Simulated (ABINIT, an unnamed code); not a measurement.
# BaLiF3 (Pm-3m): G0W0 on several meshes in ABINIT, part 2 of 2

How does the mesh move the gap of BaLiF3 (Pm-3m)?

ABINIT 10.8.3.22 (patched build); LDA and many-body steps on it, plane waves. Known limits of the many-body steps: not at the basis limit; no spin-orbit coupling; coarse k mesh.

So far. Step 4 (2×2×2): The gap on the mesh goes from 6.55 eV to 10.00 eV, a correction of +3.45 eV. Step 5 (Empty states on the mesh, 4×4×4 mesh, 63 bands): On this mesh the gap is 6.550 eV.

## Step 7: 4×4×4

This step: G0W0 on LDA, plane waves, norm-conserving pseudopotentials.

Input file run.abi:

```
acell 3*1.0 Angstrom
rprim 
  3.988581640000 0.000000000000 0.000000000000
  0.000000000000 3.988581640000 0.000000000000
  0.000000000000 0.000000000000 3.988581640000
ntypat 3
znucl 56 3 9
natom 5
typat 1 2 3 3 3
xred 
  0.000000000000 0.000000000000 0.000000000000
  0.500000000000 0.500000000000 0.500000000000
  0.000000000000 0.500000000000 0.500000000000
  0.500000000000 0.500000000000 0.000000000000
  0.500000000000 0.000000000000 0.500000000000
pp_dirpath "pseudos"
pseudos "Ba.upf, Li.upf, F.upf"
ecut 36
ngkpt 4 4 4
nshiftk 1
shiftk 0 0 0
kptopt 1
chksymbreak 0
istwfk *1
occopt 1
irdwfk 1
optdriver 4
nband 59
gwcalctyp 0
ecutsigx 36
symsigma 1
nkptgw 1
kptgw 
  0.0000000000 0.0000000000 0.0000000000
bdgw 
  15 19
ecuteps 4.2
irdscr 1
ppmodel 1
indata_prefix "in"
outdata_prefix "out"
tmpdata_prefix "tmp"
```

Command:

```sh
$ abinit run.abi > log
```

Numbers of over 12 decimals in the logs are rounded to 6 here.

What it wrote:

```text
.Version 10.8.3.22 of ABINIT. v10.8.2 released Aug 2026.

 Symmetries : space group Pm -3 m (#221); Bravais cP (primitive cubic)
[... echo of the input left out ...]
== DATASET  1 ==================================================================
-   mpi_nproc: 1, omp_nthreads: -1 (-1 if OMP is not activated)

--- !DatasetInfo
iteration_state: {dtset: 1, }
dimensions: {natom: 5, nkpt: 10, mband: 59, nsppol: 1, nspinor: 1, nspden: 1, mpw: 4468, }
cutoff_energies: {ecut:  36.0, pawecutdg:  -1.0, }
electrons: {nelect:   3.40000000E+01, charge:   0.00000000E+00, occopt:   1.00000000E+00, tsmear:   1.00000000E-02, }

 SIGMA: Calculation of the GW corrections

 Based on a program developped by R.W. Godby, V. Olevano, G. Onida, and L. Reining.
 Incorporated in ABINIT by V. Olevano, G.-M. Rignanese, and M. Torrent.
.Using double precision arithmetic ; gwpc =  8

[... cell and pseudopotentials left out ...]
--------------------------------------------------------------------------------

 ==== K-mesh for the wavefunctions ====
 Number of points in the irreducible wedge :    10
[... list of points left out ...]
 Together with 48 symmetry operations and time-reversal symmetry
 yields    64 points in the full Brillouin Zone.

 ==== Q-mesh for screening function ====
 Number of points in the irreducible wedge :    10
[... list of points left out ...]
 Together with 48 symmetry operations and time-reversal symmetry
 yields    64 points in the full Brillouin Zone.

 vcoul_init : cutoff-mode = AUXILIARY_FUNCTION
 q-points for optical limit:   1
     1)      0.000010    0.000020    0.000030
 setmesh: FFT mesh size selected  =    45x   45x   45
          total number of points  =        91125

 Number of electrons calculated from density =   34.0000; Expected =   34.0000
[...]
number of q-points in IBZ                          10
 number of symmetry operations                      48
 number of k-points in BZ                           64
 number of q-points in BZ                           64
 number of frequencies for dSigma/dE                 9
 frequency step for dSigma/dE [eV]                0.25
 number of omega for Sigma on real axis              0
 max omega for Sigma on real axis  [eV]           0.00
 zcut for avoiding poles [eV]                     0.10

 EPSILON^-1 parameters (SCR file):
 dimension of the eps^-1 matrix on file            179
 dimension of the eps^-1 matrix used               179
 number of plane-waves for wavefunctions          4385
 number of bands                                    59
 number of q-points in IBZ                          10
 number of frequencies                               2
 number of real frequencies                          1
 number of imag frequencies                          1

 matrix elements of self-energy operator (all in [eV])

 Perturbative Calculation

--- !SelfEnergy_ee
iteration_state: {dtset: 1, }
kpoint     : [   0.000,    0.000,    0.000, ]
spin       : 1
KS_gap     :    6.550
QP_gap     :   10.161
Delta_QP_KS:    3.611
data: !SigmaeeData |
     Band     E0 <VxcDFT>   SigX SigC(E0)      Z dSigC/dE  Sig(E)    E-E0       E
       15   1.789 -22.495 -30.173   5.516   0.802  -0.247 -24.230  -1.735   0.055
       16   1.789 -22.495 -30.173   5.516   0.802  -0.247 -24.230  -1.735   0.055
       17   1.789 -22.495 -30.173   5.516   0.802  -0.247 -24.230  -1.735   0.055
       18   8.340 -10.225  -5.082  -3.013   0.881  -0.136  -8.349   1.876  10.216
       19   8.340 -10.225  -5.082  -3.013   0.881  -0.136  -8.349   1.876  10.216

== END DATASET(S) ==============================================================
================================================================================

 -outvars: echo values of variables after computation  --------
           etotal      0.0000000000E+00
            nband          59
             nkpt          10
          spgroup         221
 [... the other variables as echoed above ...]

 Calculation completed.
```

Numbers from this step:

```
G0W0 gap on the points computed              : 10.16 eV
starting gap on the mesh                     : 6.550 eV
k of the valence top                         : 0, 0, 0
k of the conduction bottom                   : 0, 0, 0
Z at the valence top                         : 0.802
Z at the conduction bottom                   : 0.881
least direct G0W0 gap on the computed points : 10.16 eV
```

Against G0W0 in ABINIT (2×2×2 mesh, 59 bands, screening to 114.3 eV, Godby-Needs plasmon pole), the gap moves by +0.163 eV.

## Step 8: The runs together

```
  run   mesh  bands  screening cutoff (eV)  DFT gap (eV)  gap on the mesh (eV)  direct (eV)  ε∞ used
2×2×2  2×2×2     59                  114.3         6.550                 9.998        9.998     2.67
4×4×4  4×4×4     59                  114.3         6.550                10.161       10.161     2.54
```

## Step 9: Results

```yaml
2x2x2: 9.998 eV
4x4x4: 10.161 eV
known_limits: not at the basis limit; no spin-orbit coupling; coarse k mesh
```

In words: 4×4×4: +0.163 eV against 2×2×2. Bands and cutoff are finite, so the gap is not at the basis limit. The miss can reach some tenths of an eV and take either sign; the mesh is an error of its own. In the G0W0 runs levels were corrected at 1 k point alone, so a gap called «on the mesh» is the least over those, and an edge elsewhere would be missed. The 2×2×2 mesh is coarse for this cell, which bears on the long-range parts of exchange and screening. This is the ideal cubic cell; many perovskites, halides above all, are cubic only on average, and local tilts or off-centring can widen the gap. The many-body steps are scalar-relativistic: spin-orbit coupling is not in them.

[Paths, hosts, dates, memory and timing lines, banners, echoed tables and standing remarks are left out of the program output.]

[Logs are printed without paths, hosts, clocks, repeated set-up lines and the standing remarks that a program may print on its own settings, such as how far it seeks lower states.]

[Runs of the session that timed out or met a known fault of the program may be left out.]

[Hosts, paths, dates, database ids (printed as entryN), source tags and the programs' standing remarks are cut or masked in the printed files.]

[G0W0 gaps are taken among the corrected bands and points alone; a level outside them can change the order at an edge.]

[Where the unnamed code stands beside ABINIT at settings called matched, ABINIT's density can come from a denser mesh and the files from another edition; pairs whose starting gaps differed by over 0.03 eV were left out, so agreement reads better than it is.]
